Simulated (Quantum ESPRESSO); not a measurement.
**Bands by layer and vacuum level of bilayer T-MgBr2**

Aim: the bands that angle-resolved photoemission would see on bilayer T-MgBr2, and the vacuum level.

Program: Quantum ESPRESSO 7.5. Level of theory: DFT, PBEsol, plane waves, ultrasoft GBRV pseudopotentials, scalar-relativistic, in the first sound run; inputs show where later runs differ. Results are calculated unless marked as measured.

The database entry behind the starting cell has ideal inner coordinates that were not refined, so it need not match the best structure at ambient conditions.

### 1. The starting structure

The structure is trigonal, space group P-3m1 (No. 164). Conventional cell: a = 3.810 Å, b = 3.810 Å, c = 6.260 Å, α = 90.00°, β = 90.00°, γ = 120.00°. Br has 3 Mg at 2.70 Å nearest. Nearest to Mg lie 6 Br at 2.70 Å. Farther neighbours and most contacts between anions are not listed.

### 2. The crystal that the slab is cut from

The crystal itself, as given and without relaxation, is the reference for what the surface changes.

File scf.in:

```
&control
  calculation = 'scf'
  prefix = 'pes'
  outdir = './tmp'
  pseudo_dir = './pp'
  tprnfor = .true.
  tstress = .true.
/
&system
  ibrav = 0
  nat = 3
  ntyp = 2
  ecutwfc = 40.0
  ecutrho = 200.0
  occupations = 'smearing'
  nbnd = 16
  smearing = 'fd'
  degauss = 0.00147
/
&electrons
  conv_thr = 1.8e-08
  mixing_beta = 0.5
  electron_maxstep = 120
/
ATOMIC_SPECIES
Br 79.9040 br_pbesol_v1.4.uspp.F.UPF
Mg 24.3050 mg_pbesol_v1.4.uspp.F.UPF
CELL_PARAMETERS angstrom
 3.810000000 0.000000000 0.000000000
 -1.905000000 3.299556788 0.000000000
 0.000000000 0.000000000 6.260000000
ATOMIC_POSITIONS crystal
Br 0.666666667 0.333333333 0.750000000
Br 0.333333333 0.666666667 0.250000000
Mg 0.000000000 0.000000000 0.000000000
K_POINTS automatic
6 6 4 0 0 0
```

Command:

```sh
OMP_NUM_THREADS=1 mpirun -n 4 pw.x -nk 4 -in scf.in > scf.out
```

The program printed:

```text
Program PWSCF v.7.5 starts

     This program is part of the open-source Quantum ESPRESSO suite
     for quantum simulation of materials; please cite
         "P. Giannozzi et al., J. Phys.:Condens. Matter 21 395502 (2009);
         "P. Giannozzi et al., J. Phys.:Condens. Matter 29 465901 (2017);
         "P. Giannozzi et al., J. Chem. Phys. 152 154105 (2020);
          URL
     in publications or presentations arising from this work. More details at

     Parallel version (MPI & OpenMP), running on       4 processor cores
     Number of MPI processes:                 4
     Threads/MPI process:                     1

     MPI processes distributed on     1 nodes
     91117 MiB available memory on the printing compute node when the environment starts

     Current dimensions of program PWSCF are:
     Max number of different atomic species (ntypx) = 10
     Max number of k-points (npk) =  40000
     Max angular momentum in pseudopotentials (lmaxx) =  4
     Message from routine setup:
     using ibrav=0 with symmetry is DISCOURAGED, use correct ibrav instead

     K-points division:     npool     =       4
     Subspace diagonalization in iterative solution of the eigenvalue problem:
     a serial algorithm will be used

     G-vector sticks info
     --------------------
     sticks:   dense  smooth     PW     G-vecs:    dense   smooth      PW
     Sum         721     583    163                25337    18209    3009

     Using Slab Decomposition

     bravais-lattice index     =            0
     lattice parameter (alat)  =       7.1999  a.u.
     unit-cell volume          =     531.0697 (a.u.)^3
     number of atoms/cell      =            3
     number of atomic types    =            2
     number of electrons       =        24.00
     number of Kohn-Sham states=           16
     kinetic-energy cutoff     =      40.0000  Ry
     charge density cutoff     =     200.0000  Ry
     scf convergence threshold =      1.8E-08
     mixing beta               =       0.5000
     number of iterations used =            8  plain     mixing
     Exchange-correlation= SLA  PW   PSX  PSC
                           (   1   4  10   8   0   0   0)

     celldm(1)=   7.199857  celldm(2)=   0.000000  celldm(3)=   0.000000
     celldm(4)=   0.000000  celldm(5)=   0.000000  celldm(6)=   0.000000

     crystal axes: (cart. coord. in units of alat)
               a(1) = (   1.000000   0.000000   0.000000 )
               a(2) = (  -0.500000   0.866025   0.000000 )
               a(3) = (   0.000000   0.000000   1.643045 )

     reciprocal axes: (cart. coord. in units 2 pi/alat)
               b(1) = (  1.000000  0.577350 -0.000000 )
               b(2) = (  0.000000  1.154701  0.000000 )
               b(3) = (  0.000000 -0.000000  0.608626 )

     PseudoPot. # 1 for Br read from file:
     ./pp/br_pbesol_v1.4.uspp.F.UPF
     Pseudo is Ultrasoft + core correction, Zval =  7.0
     Generated by new atomic code, or converted to UPF format
     Using radial grid of  879 points,  6 beta functions with:
                l(1) =   0
                l(2) =   0
                l(3) =   1
                l(4) =   1
                l(5) =   2
                l(6) =   2
     Q(r) pseudized with  8 coefficients,  rinner =    1.200   1.200   1.200
                                                       1.200   1.200

     PseudoPot. # 2 for Mg read from file:
     ./pp/mg_pbesol_v1.4.uspp.F.UPF
     Pseudo is Ultrasoft, Zval = 10.0
     Generated by new atomic code, or converted to UPF format
     Using radial grid of  821 points,  7 beta functions with:
                l(1) =   0
                l(2) =   0
                l(3) =   0
                l(4) =   1
                l(5) =   1
                l(6) =   2
                l(7) =   2
     Q(r) pseudized with  8 coefficients,  rinner =    1.200   1.200   1.200
                                                       1.200   1.200

     atomic species   valence    mass     pseudopotential
     Br                7.00    79.90400     Br( 1.00)
     Mg               10.00    24.30500     Mg( 1.00)

     12 Sym. Ops., with inversion, found

   Cartesian axes

     site n.     atom                  positions (alat units)
         1        Br     tau(   1) = (   0.5000000   0.2886751   1.2322835  )
         2        Br     tau(   2) = (  -0.0000000   0.5773503   0.4107612  )
         3        Mg     tau(   3) = (   0.0000000   0.0000000   0.0000000  )

     number of k points=    24  Fermi-Dirac smearing, width (Ry)=  0.0015
                       cart. coord. in units 2pi/alat
        k(    1) = (   0.0000000   0.0000000   0.0000000), wk =   0.0138889
        k(    2) = (   0.0000000   0.0000000   0.1521565), wk =   0.0277778
        k(    3) = (   0.0000000   0.0000000  -0.3043131), wk =   0.0138889
        k(    4) = (   0.0000000   0.1924501   0.0000000), wk =   0.0833333
        k(    5) = (   0.0000000   0.1924501   0.1521565), wk =   0.0833333
        k(    6) = (   0.0000000   0.1924501  -0.3043131), wk =   0.0833333
        k(    7) = (   0.0000000   0.3849002   0.0000000), wk =   0.0833333
        k(    8) = (   0.0000000   0.3849002   0.1521565), wk =   0.0833333
        k(    9) = (   0.0000000   0.3849002  -0.3043131), wk =   0.0833333
        k(   10) = (   0.0000000  -0.5773503   0.0000000), wk =   0.0416667
        k(   11) = (   0.0000000  -0.5773503   0.1521565), wk =   0.0833333
        k(   12) = (   0.0000000  -0.5773503  -0.3043131), wk =   0.0416667
        k(   13) = (   0.1666667   0.2886751   0.0000000), wk =   0.0833333
        k(   14) = (   0.1666667   0.2886751   0.1521565), wk =   0.1666667
        k(   15) = (   0.1666667   0.2886751  -0.3043131), wk =   0.0833333
        k(   16) = (   0.1666667   0.4811252   0.0000000), wk =   0.1666667
        k(   17) = (   0.1666667   0.4811252   0.1521565), wk =   0.1666667
        k(   18) = (   0.1666667   0.4811252  -0.3043131), wk =   0.1666667
        k(   19) = (   0.3333333   0.5773503   0.0000000), wk =   0.0277778
        k(   20) = (   0.3333333   0.5773503   0.1521565), wk =   0.0555556
        k(   21) = (   0.3333333   0.5773503  -0.3043131), wk =   0.0277778
        k(   22) = (   0.0000000   0.1924501  -0.1521565), wk =   0.0833333
        k(   23) = (   0.0000000   0.3849002  -0.1521565), wk =   0.0833333
        k(   24) = (  -0.1666667   0.4811252  -0.1521565), wk =   0.1666667

     Dense  grid:    25337 G-vectors     FFT dimensions: (  36,  36,  54)

     Smooth grid:    18209 G-vectors     FFT dimensions: (  30,  30,  48)

     Estimated max dynamical RAM per process >      46.28 MB

[...]
total energy              =    -206.46885240 Ry
     estimated scf accuracy    <       0.00733375 Ry

     iteration #  3     ecut=    40.00 Ry     beta= 0.50
     Davidson diagonalization with overlap
     ethr =  3.06E-05,  avg # of iterations =  9.5

     total cpu time spent up to now is        2.4 secs

     total energy              =    -206.47066762 Ry
     estimated scf accuracy    <       0.00102451 Ry

     iteration #  4     ecut=    40.00 Ry     beta= 0.50
     Davidson diagonalization with overlap
     ethr =  4.27E-06,  avg # of iterations = 10.4

     total cpu time spent up to now is        2.9 secs

     total energy              =    -206.47092904 Ry
     estimated scf accuracy    <       0.00017830 Ry

     iteration #  5     ecut=    40.00 Ry     beta= 0.50
     Davidson diagonalization with overlap
     ethr =  7.43E-07,  avg # of iterations =  4.2

     total cpu time spent up to now is        3.2 secs

     total energy              =    -206.47097428 Ry
     estimated scf accuracy    <       0.00001478 Ry

     iteration #  6     ecut=    40.00 Ry     beta= 0.50
     Davidson diagonalization with overlap
     ethr =  6.16E-08,  avg # of iterations =  5.6

     total cpu time spent up to now is        3.6 secs

     total energy              =    -206.47098502 Ry
     estimated scf accuracy    <       0.00000732 Ry

     iteration #  7     ecut=    40.00 Ry     beta= 0.50
     Davidson diagonalization with overlap
     ethr =  3.05E-08,  avg # of iterations =  2.0

     total cpu time spent up to now is        3.9 secs

     total energy              =    -206.47098589 Ry
     estimated scf accuracy    <       0.00000070 Ry

     iteration #  8     ecut=    40.00 Ry     beta= 0.50
     Davidson diagonalization with overlap
     ethr =  2.90E-09,  avg # of iterations =  5.5

     total cpu time spent up to now is        4.2 secs

     total energy              =    -206.47098666 Ry
     estimated scf accuracy    <       0.00000008 Ry

     iteration #  9     ecut=    40.00 Ry     beta= 0.50
     Davidson diagonalization with overlap
     ethr =  3.17E-10,  avg # of iterations =  5.1

     total cpu time spent up to now is        4.6 secs

     total energy              =    -206.47098669 Ry
     estimated scf accuracy    <       0.00000003 Ry

     iteration # 10     ecut=    40.00 Ry     beta= 0.50
     Davidson diagonalization with overlap
     c_bands:  1 eigenvalues not converged
     ethr =  1.27E-10,  avg # of iterations =  4.9

     total cpu time spent up to now is        4.9 secs

     End of self-consistent calculation

          k = 0.0000 0.0000 0.0000 (  2273 PWs)   bands (ev):

   -71.3449 -38.2999 -38.2999 -38.2968 -11.1349 -10.4887  -0.8478   2.2679
     2.2679   2.6589   2.6589   2.7109   6.8288   8.5763  11.6675  11.6675

          k = 0.0000 0.0000 0.1522 (  2274 PWs)   bands (ev):

   -71.3449 -38.2999 -38.2999 -38.2968 -11.0643 -10.5777  -0.5166   2.0305
     2.3130   2.3130   2.6112   2.6112   7.4752   8.6102  11.5532  11.5533

          k = 0.0000 0.0000-0.3043 (  2256 PWs)   bands (ev):

   -71.3449 -38.2999 -38.2999 -38.2968 -10.9506 -10.7094   0.0398   1.2021
     2.3819   2.3819   2.5397   2.5397   8.1896   8.5436  11.4656  11.4662

          k = 0.0000 0.1925 0.0000 (  2251 PWs)   bands (ev):

   -71.3449 -38.3007 -38.3001 -38.2967 -11.0022 -10.4261  -0.6294   1.3615
     1.7974   2.0118   2.5822   2.6047   7.8731   9.4639  10.5565  11.7174

          k = 0.0000 0.1925 0.1522 (  2285 PWs)   bands (ev):

   -71.3449 -38.3007 -38.3001 -38.2967 -10.9382 -10.5043  -0.3936   1.4783
     1.5374   2.0740   2.3501   2.5077   8.1614   9.5788  10.7562  11.5121

          k = 0.0000 0.1925-0.3043 (  2284 PWs)   bands (ev):

   -71.3449 -38.3007 -38.3001 -38.2967 -10.8337 -10.6229  -0.0050   0.9821
     1.8642   1.9860   2.1682   2.4029   8.6217   9.4900  10.7677  11.3741

          k = 0.0000 0.3849 0.0000 (  2274 PWs)   bands (ev):

   -71.3448 -38.3023 -38.3005 -38.2964 -10.6935 -10.3182  -0.3449   0.1900
     0.7609   1.6149   2.2272   2.3748   8.4538   9.1973   9.9767  11.8057

          k = 0.0000 0.3849 0.1522 (  2269 PWs)   bands (ev):

   -71.3448 -38.3023 -38.3005 -38.2964 -10.6506 -10.3656  -0.5314   0.3267
     0.9523   1.6932   2.1532   2.2718   8.0343   9.4623  10.4573  11.7313

          k = 0.0000 0.3849-0.3043 (  2270 PWs)   bands (ev):

[...]
k = 0.0000-0.5774 0.0000 (  2288 PWs)   bands (ev):

[...]
k = 0.0000-0.5774 0.1522 (  2256 PWs)   bands (ev):

[...]
k = 0.0000-0.5774-0.3043 (  2272 PWs)   bands (ev):

[...]
k = 0.1667 0.2887 0.0000 (  2275 PWs)   bands (ev):

[...]
k = 0.1667 0.2887 0.1522 (  2257 PWs)   bands (ev):

[...]
k = 0.1667 0.2887-0.3043 (  2276 PWs)   bands (ev):

[...]
k = 0.1667 0.4811 0.0000 (  2269 PWs)   bands (ev):

[...]
k = 0.1667 0.4811 0.1522 (  2273 PWs)   bands (ev):

[...]
k = 0.1667 0.4811-0.3043 (  2266 PWs)   bands (ev):

[...]
k = 0.3333 0.5774 0.0000 (  2277 PWs)   bands (ev):

[...]
k = 0.3333 0.5774 0.1522 (  2271 PWs)   bands (ev):

[...]
k = 0.3333 0.5774-0.3043 (  2268 PWs)   bands (ev):

   -71.3448 -38.3021 -38.3021 -38.2962 -10.3358 -10.3358  -0.1548  -0.0206
    -0.0206   0.5564   2.1715   2.1715   9.1541   9.7507   9.7507  12.0358

          k = 0.0000 0.1925-0.1522 (  2285 PWs)   bands (ev):

   -71.3449 -38.3007 -38.3001 -38.2967 -10.9374 -10.5052  -0.3677   1.2468
     1.7297   2.0728   2.3669   2.5104   8.2861   9.4416  10.6040  11.3567

          k = 0.0000 0.3849-0.1522 (  2269 PWs)   bands (ev):

   -71.3448 -38.3023 -38.3005 -38.2964 -10.6463 -10.3706  -0.2516  -0.0999
     1.0575   1.6927   2.2021   2.2733   8.5395   8.8902  10.2059  11.1230

          k =-0.1667 0.4811-0.1522 (  2273 PWs)   bands (ev):

   -71.3448 -38.3026 -38.3011 -38.2963 -10.4708 -10.3193  -0.4873  -0.1458
     0.9518   1.1787   1.7323   2.1339   8.5656   9.5701  10.4106  11.3961

     the Fermi energy is     4.3814 ev

!    total energy              =    -206.47098670 Ry
     estimated scf accuracy    <       0.00000001 Ry
     smearing contrib. (-TS)   =       0.00000000 Ry
     internal energy E=F+TS    =    -206.47098670 Ry

     The total energy is F=E-TS. E is the sum of the following terms:
     one-electron contribution =    -128.61681321 Ry
     hartree contribution      =      68.15150039 Ry
     xc contribution           =     -56.04537124 Ry
     ewald contribution        =     -89.96030264 Ry

     convergence has been achieved in  10 iterations

     Forces acting on atoms (cartesian axes, Ry/au):

     atom    1 type  1   force =     0.00000000    0.00000000    0.01559959
     atom    2 type  1   force =     0.00000000    0.00000000   -0.01559959
     atom    3 type  2   force =     0.00000000    0.00000000    0.00000000

     Total force =     0.022061     Total SCF correction =     0.000302

     Computing stress (Cartesian axis) and pressure

          total   stress  (Ry/bohr**3)                   (kbar)     P=       -9.38
  -0.00004284  -0.00000000   0.00000000           -6.30       -0.00        0.00
   0.00000000  -0.00004284   0.00000000            0.00       -6.30        0.00
   0.00000000   0.00000000  -0.00010552            0.00        0.00      -15.52

     XML data file, charge density, pseudopotentials, collected wavefunctions

     Called by init_run:

     Called by electrons:

     Called by c_bands:

     Called by *egterg:

     Called by h_psi:
                                        0.00s GPU  (     481 calls)

     General routines

     Parallel routines

=------------------------------------------------------------------------------=
   JOB DONE.
=------------------------------------------------------------------------------=
```

Wall time 6 s (4 MPI ranks of Intel Xeon Platinum 8375C at 2.90GHz (Ice Lake), shared host).

This step gave:

```yaml
free_energy: -2809.1809 eV
fermi_energy: 4.381 eV
pressure: -0.9380 GPa
gap_on_the_k_mesh: 4.118 eV
```

At this level the gap is 4.12 eV on the k-mesh of the self-consistent run, which can miss the band edges.

[end of part 1 of 6]

[Logs are printed without paths, hosts, clocks, repeated set-up lines and the standing remarks that a program may print on its own settings, such as how far it seeks lower states.]

[Hosts, paths, dates, database ids (printed as entryN), source tags and the programs' standing remarks are cut or masked in the printed files.]

[Maps of the electrostatic potential energy from the unnamed code leave out the sawtooth potential of an applied field or a dipole correction, so their vacuum need not be flat; work functions include it.]
